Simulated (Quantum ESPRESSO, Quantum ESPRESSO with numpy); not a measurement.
# BeSe under uniaxial strain along [110], part 2 of 2

How do the gap, the valleys and the masses of BeSe change under stress along [110]? The cell was relaxed beforehand at this level; its volume lies 6.7 % over that of the starting entry.

Quantum ESPRESSO 7.5; DFT PBE, scalar-relativistic, plane waves, GBRV ultrasoft pseudopotentials.

So far, gap (eV): step 4 (band edges, strain +0 %) 2.67; step 6 (strain -0.005) 2.63; step 8 (strain 0.005) 2.64; step 10 (strain -0.01) 2.58; step 12 (strain 0.01) 2.61.

The database entry behind the starting cell differs from later determinations by our own check (about 1.3 % short), so it need not match the best structure at ambient conditions.

## (14) Band edges, strain -1.5 %

File bands.in:

```
&CONTROL
  verbosity = 'high'
  calculation   = 'bands'
  prefix        = 'x'
  outdir        = './tmp'
  pseudo_dir    = './pseudo'
/
&SYSTEM
  nbnd = 13
  ibrav       = 0
  nat         = 2
  ntyp        = 2
  ecutwfc     = 45.0
  ecutrho     = 270.0
  occupations = 'smearing'
  smearing    = 'gaussian'
  degauss     = 0.001
/
&ELECTRONS
  diago_full_acc = .true.
  diago_thr_init = 1.0d-9
  conv_thr         = 1.0d-10
  mixing_beta      = 0.7
  electron_maxstep = 100
/
ATOMIC_SPECIES
 Be      9.0122  Be.upf
 Se     78.9710  Se.upf
CELL_PARAMETERS angstrom
    -0.020078079    2.571831558    2.605438946
     2.571831558   -0.020078079    2.605438946
     2.551753480    2.551753480    0.000000000
ATOMIC_POSITIONS crystal
 Be     0.000832512   0.000832512  -0.000832512
 Se     0.749167488   0.749167488   0.750832512
K_POINTS crystal
 159
   0.000000000  0.500000000  0.500000000 1
  -0.000127821  0.516372788  0.516244967 1
   0.016372788  0.499872179  0.516244967 1
   0.016586739  0.516586739  0.500000000 1
   0.011486926  0.511486926  0.522973853 1
  -0.011667693  0.511667693  0.500000000 1
   0.011638213  0.523305906  0.511486926 1
  -0.011818979  0.499848714  0.511486926 1
      [... 151 more points cut here ...]
```

The run is started by

```console
OMP_NUM_THREADS=1 mpirun -n 4 pw.x -nk 4 -in bands.in > bands.out
```

Elapsed: 14 s, on 4 MPI ranks of Arm Neoverse V1, shared host; peak memory 0.1 GiB.

Principal masses from central differences at 0.008 and 0.03 1/Å; none where several bands meet, where no mass tensor could be fitted or where the gap at the point is too small for a parabola; 0.04 and 0.08 1/Å away from Γ, extrapolated to zero step, since the plane-wave count jumps with k. Band extrema:

```csv
band,point,k1,k2,k3,valleys in the zone,degeneracy,E - E_VBM (eV),direct gap there (eV),m1 (m_e),m2 (m_e),m3 (m_e),DOS mass of one valley (m_e),conductivity mass (m_e),non-parabolicity (1/eV)
conduction,"(0,0.5,0.5)",0,0.5,0.5,2,1,2.535,5.253,0.27,0.272,0.88,0.401,0.352,-
conduction,"(0.5,0.5,0)",0.5,0.5,0,1,1,2.616,5.15,0.242,0.293,0.901,0.4,0.347,-
valence,Γ,0,0,0,1,1,0,4.168,0.164,0.492,3.66,0.666,0.357,-
```

The gap is 2.535 eV, -134 meV against the first member of the series.

## (15) Cell, strain +1.5 %

The cell differs from the one that the last finished run ended in (c 3.609 → 3.719 Å, α 60.5 → 59.5°, β 60.5 → 59.5°; other edges change by under 0.2 %).

File relax.in:

```
&CONTROL
  calculation   = 'relax'
  prefix        = 'x'
  outdir        = './tmp'
  pseudo_dir    = './pseudo'
  tprnfor       = .true.
  tstress       = .true.
  forc_conv_thr = 1.5d-04
  etot_conv_thr = 1.0d-06
  nstep         = 40
/
&SYSTEM
  ibrav       = 0
  nat         = 2
  ntyp        = 2
  ecutwfc     = 45.0
  ecutrho     = 270.0
  occupations = 'smearing'
  smearing    = 'gaussian'
  degauss     = 0.001
/
&ELECTRONS
  conv_thr         = 1.0d-10
  mixing_beta      = 0.7
  electron_maxstep = 100
/
&IONS
/
ATOMIC_SPECIES
 Be      9.0122  Be.upf
 Se     78.9710  Se.upf
CELL_PARAMETERS angstrom
     0.019800750    2.609671110    2.576238091
     2.609671110    0.019800750    2.576238091
     2.629471860    2.629471860    0.000000000
ATOMIC_POSITIONS crystal
 Be     0.000000000   0.000000000   0.000000000
 Se     0.750000000   0.750000000   0.750000000
K_POINTS automatic
 6 6 6 0 0 0
```

The run is started by

```console
OMP_NUM_THREADS=1 mpirun -n 4 pw.x -nk 4 -in relax.in > relax.out
```

Run time: 10 s. Hardware: 4 MPI ranks; peak memory 0.1 GiB; 40 s of CPU time.

With a free strain of -0.03 % and -0.56 %, built into this cell, the stress on the free axes is gone.

## (16) Band edges, strain +1.5 %

File bands.in:

```
&CONTROL
  verbosity = 'high'
  calculation   = 'bands'
  prefix        = 'x'
  outdir        = './tmp'
  pseudo_dir    = './pseudo'
/
&SYSTEM
  nbnd = 13
  ibrav       = 0
  nat         = 2
  ntyp        = 2
  ecutwfc     = 45.0
  ecutrho     = 270.0
  occupations = 'smearing'
  smearing    = 'gaussian'
  degauss     = 0.001
/
&ELECTRONS
  diago_full_acc = .true.
  diago_thr_init = 1.0d-9
  conv_thr         = 1.0d-10
  mixing_beta      = 0.7
  electron_maxstep = 100
/
ATOMIC_SPECIES
 Be      9.0122  Be.upf
 Se     78.9710  Se.upf
CELL_PARAMETERS angstrom
     0.019800750    2.609671110    2.576238091
     2.609671110    0.019800750    2.576238091
     2.629471860    2.629471860    0.000000000
ATOMIC_POSITIONS crystal
 Be    -0.000771037  -0.000771037   0.000771037
 Se     0.750771037   0.750771037   0.749228963
K_POINTS crystal
 159
   0.000000000  0.500000000  0.500000000 1
   0.000126055  0.516613682  0.516739738 1
   0.016613682  0.500126055  0.516739738 1
   0.016400841  0.516400841  0.500000000 1
   0.011836782  0.511836782  0.523673564 1
  -0.011658513  0.511658513  0.500000000 1
   0.011686281  0.523344793  0.511836782 1
  -0.011508011  0.500150501  0.511836782 1
      [... 151 more points cut here ...]
```

The run is started by

```console
OMP_NUM_THREADS=1 mpirun -n 4 pw.x -nk 4 -in bands.in > bands.out
```

It took 15 s on 4 MPI ranks; peak memory 0.1 GiB.

Principal masses from central differences at 0.008 and 0.03 1/Å; none where several bands meet, where no mass tensor could be fitted or where the gap at the point is too small for a parabola; 0.04 and 0.08 1/Å away from Γ, extrapolated to zero step, since the plane-wave count jumps with k; none for the valence maximum, since another band lies close below it and the curvature changes within a few kT or between the two step lengths. Band extrema:

```csv
band,point,k1,k2,k3,valleys in the zone,degeneracy,E - E_VBM (eV),direct gap there (eV),m1 (m_e),m2 (m_e),m3 (m_e),DOS mass of one valley (m_e),conductivity mass (m_e),non-parabolicity (1/eV)
conduction,"(0,0.5,0.5)",0,0.5,0.5,2,1,2.673,5.222,0.269,0.27,0.906,0.404,0.352,-
conduction,"(0.5,0.5,0)",0.5,0.5,0,1,1,2.581,5.146,0.253,0.305,0.881,0.409,0.359,-
valence,Γ,0,0,0,1,1,0,4.085,-,-,-,-,-,-
```

The gap is 2.581 eV, -87 meV against the first member of the series.

## (17) Cell, strain -2 %

The cell differs from the one that the last finished run ended in (c 3.719 → 3.590 Å, α 59.5 → 60.6°, β 59.5 → 60.6°; other edges change by under 0.2 %).

Changes to relax.in since step 15:

```diff
@@ -32,5 +32,5 @@
 CELL_PARAMETERS angstrom
-     0.019800750    2.609671110    2.576238091
-     2.609671110    0.019800750    2.576238091
-     2.629471860    2.629471860    0.000000000
+    -0.026743094    2.565543510    2.610230472
+     2.565543510   -0.026743094    2.610230472
+     2.538800417    2.538800417    0.000000000
 ATOMIC_POSITIONS crystal
```

The run is started by

```console
OMP_NUM_THREADS=1 mpirun -n 4 pw.x -nk 4 -in relax.in > relax.out
```

Run time: 11 s. Hardware: 4 MPI ranks; peak memory 0.1 GiB; 42 s of CPU time.

With a free strain of +0.07 % and +0.76 %, built into this cell, the stress on the free axes is gone.

## (18) Band edges, strain -2 %

File bands.in:

```
&CONTROL
  verbosity = 'high'
  calculation   = 'bands'
  prefix        = 'x'
  outdir        = './tmp'
  pseudo_dir    = './pseudo'
/
&SYSTEM
  nbnd = 13
  ibrav       = 0
  nat         = 2
  ntyp        = 2
  ecutwfc     = 45.0
  ecutrho     = 270.0
  occupations = 'smearing'
  smearing    = 'gaussian'
  degauss     = 0.001
/
&ELECTRONS
  diago_full_acc = .true.
  diago_thr_init = 1.0d-9
  conv_thr         = 1.0d-10
  mixing_beta      = 0.7
  electron_maxstep = 100
/
ATOMIC_SPECIES
 Be      9.0122  Be.upf
 Se     78.9710  Se.upf
CELL_PARAMETERS angstrom
    -0.026743094    2.565543510    2.610230472
     2.565543510   -0.026743094    2.610230472
     2.538800417    2.538800417    0.000000000
ATOMIC_POSITIONS crystal
 Be     0.001117997   0.001117997  -0.001117997
 Se     0.748882003   0.748882003   0.751117997
K_POINTS crystal
 159
   0.000000000  0.500000000  0.500000000 1
  -0.000170252  0.516332757  0.516162505 1
   0.016332757  0.499829748  0.516162505 1
   0.016617243  0.516617243  0.500000000 1
   0.011428617  0.511428617  0.522857234 1
  -0.011669390  0.511669390  0.500000000 1
   0.011629779  0.523299169  0.511428617 1
  -0.011870552  0.499798838  0.511428617 1
      [... 151 more points cut here ...]
```

The run is started by

```console
OMP_NUM_THREADS=1 mpirun -n 4 pw.x -nk 4 -in bands.in > bands.out
```

It took 14 s on 4 MPI ranks; peak memory 0.1 GiB; 54 s of CPU time.

Principal masses from central differences at 0.008 and 0.03 1/Å; none where several bands meet, where no mass tensor could be fitted or where the gap at the point is too small for a parabola; 0.04 and 0.08 1/Å away from Γ, extrapolated to zero step, since the plane-wave count jumps with k. Band extrema:

```csv
band,point,k1,k2,k3,valleys in the zone,degeneracy,E - E_VBM (eV),direct gap there (eV),m1 (m_e),m2 (m_e),m3 (m_e),DOS mass of one valley (m_e),conductivity mass (m_e),non-parabolicity (1/eV)
conduction,"(0,0.5,0.5)",0,0.5,0.5,2,1,2.487,5.254,0.27,0.272,0.875,0.401,0.352,-
conduction,"(0.5,0.5,0)",0.5,0.5,0,1,1,2.592,5.112,0.235,0.302,0.904,0.4,0.346,-
valence,Γ,0,0,0,1,1,0,4.14,0.163,0.493,3.7,0.668,0.356,-
```

The gap is 2.487 eV, -181 meV against the first member of the series.

## (19) Cell, strain +2 %

The cell differs from the one that the last finished run ended in (a 3.660 → 3.668 Å, b 3.660 → 3.668 Å, c 3.590 → 3.737 Å, α 60.6 → 59.4°, β 60.6 → 59.4°, γ 60.1 → 59.9°).

Changes to relax.in since step 17:

```diff
@@ -32,5 +32,5 @@
 CELL_PARAMETERS angstrom
-    -0.026743094    2.565543510    2.610230472
-     2.565543510   -0.026743094    2.610230472
-     2.538800417    2.538800417    0.000000000
+     0.026434213    2.615990710    2.571300428
+     2.615990710    0.026434213    2.571300428
+     2.642424923    2.642424923    0.000000000
 ATOMIC_POSITIONS crystal
```

The run is started by

```console
OMP_NUM_THREADS=1 mpirun -n 4 pw.x -nk 4 -in relax.in > relax.out
```

Elapsed: 10 s, on 4 MPI ranks; peak memory 0.1 GiB.

With a free strain of -0.04 % and -0.74 %, built into this cell, the stress on the free axes is gone.

## (20) Band edges, strain +2 %

File bands.in:

```
&CONTROL
  verbosity = 'high'
  calculation   = 'bands'
  prefix        = 'x'
  outdir        = './tmp'
  pseudo_dir    = './pseudo'
/
&SYSTEM
  nbnd = 13
  ibrav       = 0
  nat         = 2
  ntyp        = 2
  ecutwfc     = 45.0
  ecutrho     = 270.0
  occupations = 'smearing'
  smearing    = 'gaussian'
  degauss     = 0.001
/
&ELECTRONS
  diago_full_acc = .true.
  diago_thr_init = 1.0d-9
  conv_thr         = 1.0d-10
  mixing_beta      = 0.7
  electron_maxstep = 100
/
ATOMIC_SPECIES
 Be      9.0122  Be.upf
 Se     78.9710  Se.upf
CELL_PARAMETERS angstrom
     0.026434213    2.615990710    2.571300428
     2.615990710    0.026434213    2.571300428
     2.642424923    2.642424923    0.000000000
ATOMIC_POSITIONS crystal
 Be    -0.001018442  -0.001018442   0.001018442
 Se     0.751018442   0.751018442   0.748981558
K_POINTS crystal
 159
   0.000000000  0.500000000  0.500000000 1
   0.000168285  0.516653914  0.516822200 1
   0.016653914  0.500168285  0.516822200 1
   0.016369407  0.516369407  0.500000000 1
   0.011895091  0.511895091  0.523790183 1
  -0.011657100  0.511657100  0.500000000 1
   0.011693914  0.523351014  0.511895091 1
  -0.011455923  0.500201177  0.511895091 1
      [... 151 more points cut here ...]
```

The run is started by

```console
OMP_NUM_THREADS=1 mpirun -n 4 pw.x -nk 4 -in bands.in > bands.out
```

The job ended after 14 s (4 MPI ranks; peak memory 0.1 GiB; 56 s of CPU time).

Principal masses from central differences at 0.008 and 0.03 1/Å; none where several bands meet, where no mass tensor could be fitted or where the gap at the point is too small for a parabola; 0.04 and 0.08 1/Å away from Γ, extrapolated to zero step, since the plane-wave count jumps with k; none for the valence maximum, since another band lies close below it and the curvature changes within a few kT or between the two step lengths. Band extrema:

```csv
band,point,k1,k2,k3,valleys in the zone,degeneracy,E - E_VBM (eV),direct gap there (eV),m1 (m_e),m2 (m_e),m3 (m_e),DOS mass of one valley (m_e),conductivity mass (m_e),non-parabolicity (1/eV)
conduction,"(0,0.5,0.5)",0,0.5,0.5,2,1,2.676,5.213,0.269,0.27,0.91,0.404,0.352,-
conduction,"(0.5,0.5,0)",0.5,0.5,0,1,1,2.55,5.11,0.249,0.319,0.876,0.411,0.362,-
valence,Γ,0,0,0,1,1,0,4.038,-,-,-,-,-,-
```

The gap is 2.550 eV, -118 meV against the first member of the series.

## (21) The series

This step: DFT PBE, scalar-relativistic, plane waves, GBRV ultrasoft pseudopotentials (Quantum ESPRESSO with numpy post-processing).

Strain along 110 imposed, the two axes across it free; first free axis [1-10], second 001. Series, by row:

```csv
imposed strain,strain of the first free axis,strain of the second free axis,pressure (GPa),volume (Å³/atom),gap (eV),VBM,CBM,electron conductivity mass (m_e),hole conductivity mass (m_e),next valence level below the top (eV),next conduction valley above the bottom (eV)
-0.02,6.50e-4,0.00757,0.97,17.18,2.487,Γ,"(0,0.5,0.5)",0.352,0.356,-,0.1043
-0.015,5.00e-4,0.00572,0.72,17.23,2.535,Γ,"(0,0.5,0.5)",0.352,0.357,-,0.0806
-0.01,3.60e-4,0.00386,0.48,17.29,2.581,Γ,"(0,0.5,0.5)",0.352,0.358,0.0788,0.0554
-0.005,2.80e-4,0.00201,0.24,17.34,2.626,Γ,"(0,0.5,0.5)",0.352,-,0.039,0.0286
0,1.10e-4,1.50e-4,0.01,17.39,2.669,Γ,"(0,0.5,0.5)",0.352,0.772,-,-
0.005,-4.00e-5,-0.00176,-0.21,17.44,2.641,Γ,"(0.5,0.5,0)",0.354,-,0.0044,0.029
0.01,-1.60e-4,-0.00365,-0.43,17.49,2.611,Γ,"(0.5,0.5,0)",0.357,-,0.009,0.0599
0.015,-2.90e-4,-0.00555,-0.64,17.54,2.581,Γ,"(0.5,0.5,0)",0.359,-,0.0134,0.092
0.02,-4.10e-4,-0.00745,-0.84,17.59,2.55,Γ,"(0.5,0.5,0)",0.362,-,0.0177,0.1252
```

## (22) What came out

- strain -2 %: gap 2.487 eV, electron conductivity mass 0.352 mₑ
- strain -1.5 %: gap 2.535 eV, electron conductivity mass 0.352 mₑ
- strain -1 %: gap 2.581 eV, electron conductivity mass 0.352 mₑ
- strain -0.5 %: gap 2.626 eV, electron conductivity mass 0.352 mₑ
- strain +0 %: gap 2.669 eV, electron conductivity mass 0.352 mₑ
- strain +0.5 %: gap 2.641 eV, electron conductivity mass 0.354 mₑ
- strain +1 %: gap 2.611 eV, electron conductivity mass 0.357 mₑ
- strain +1.5 %: gap 2.581 eV, electron conductivity mass 0.359 mₑ
- strain +2 %: gap 2.550 eV, electron conductivity mass 0.362 mₑ

**Reading.** Under compression the gap changes by -91 meV for each per cent of compression (line through 5 points, worst residual 2 meV). Under tension the gap changes by -59 meV for each per cent of tension (line through 5 points, worst residual 1 meV). At small strain [1-10] responds with -0.03 times the imposed strain, and [001] with -0.38 times. The strain splits the valence top: the next level lies 79 meV below it at -1 % and 9 meV below it at +1 %. Without spin–orbit coupling, spacings that are not well above its splitting, and the hole masses, are not those of the real crystal. The structure type is kept, and no dislocations or phase changes relieve the strain. The electron mass in the table averages three directions; which valleys are lowest decides the masses in and across the plane. Masses in the series are curvatures where the edge is a single band and thermal averages where it is degenerate or crowded, so they are not all alike in kind. Semilocal functionals usually give gaps that are too small, and light masses that are too light along with them. Spin–orbit coupling is left out, which can shift and split bands of the heavier elements.

[Launcher and loader lines and one remark on files are left out of these logs.]

[Logs are printed without paths, hosts, clocks, repeated set-up lines and the standing remarks that a program may print on its own settings, such as how far it seeks lower states.]

[Hosts, paths, dates, database ids (printed as entryN), source tags and the programs' standing remarks are cut or masked in the printed files.]
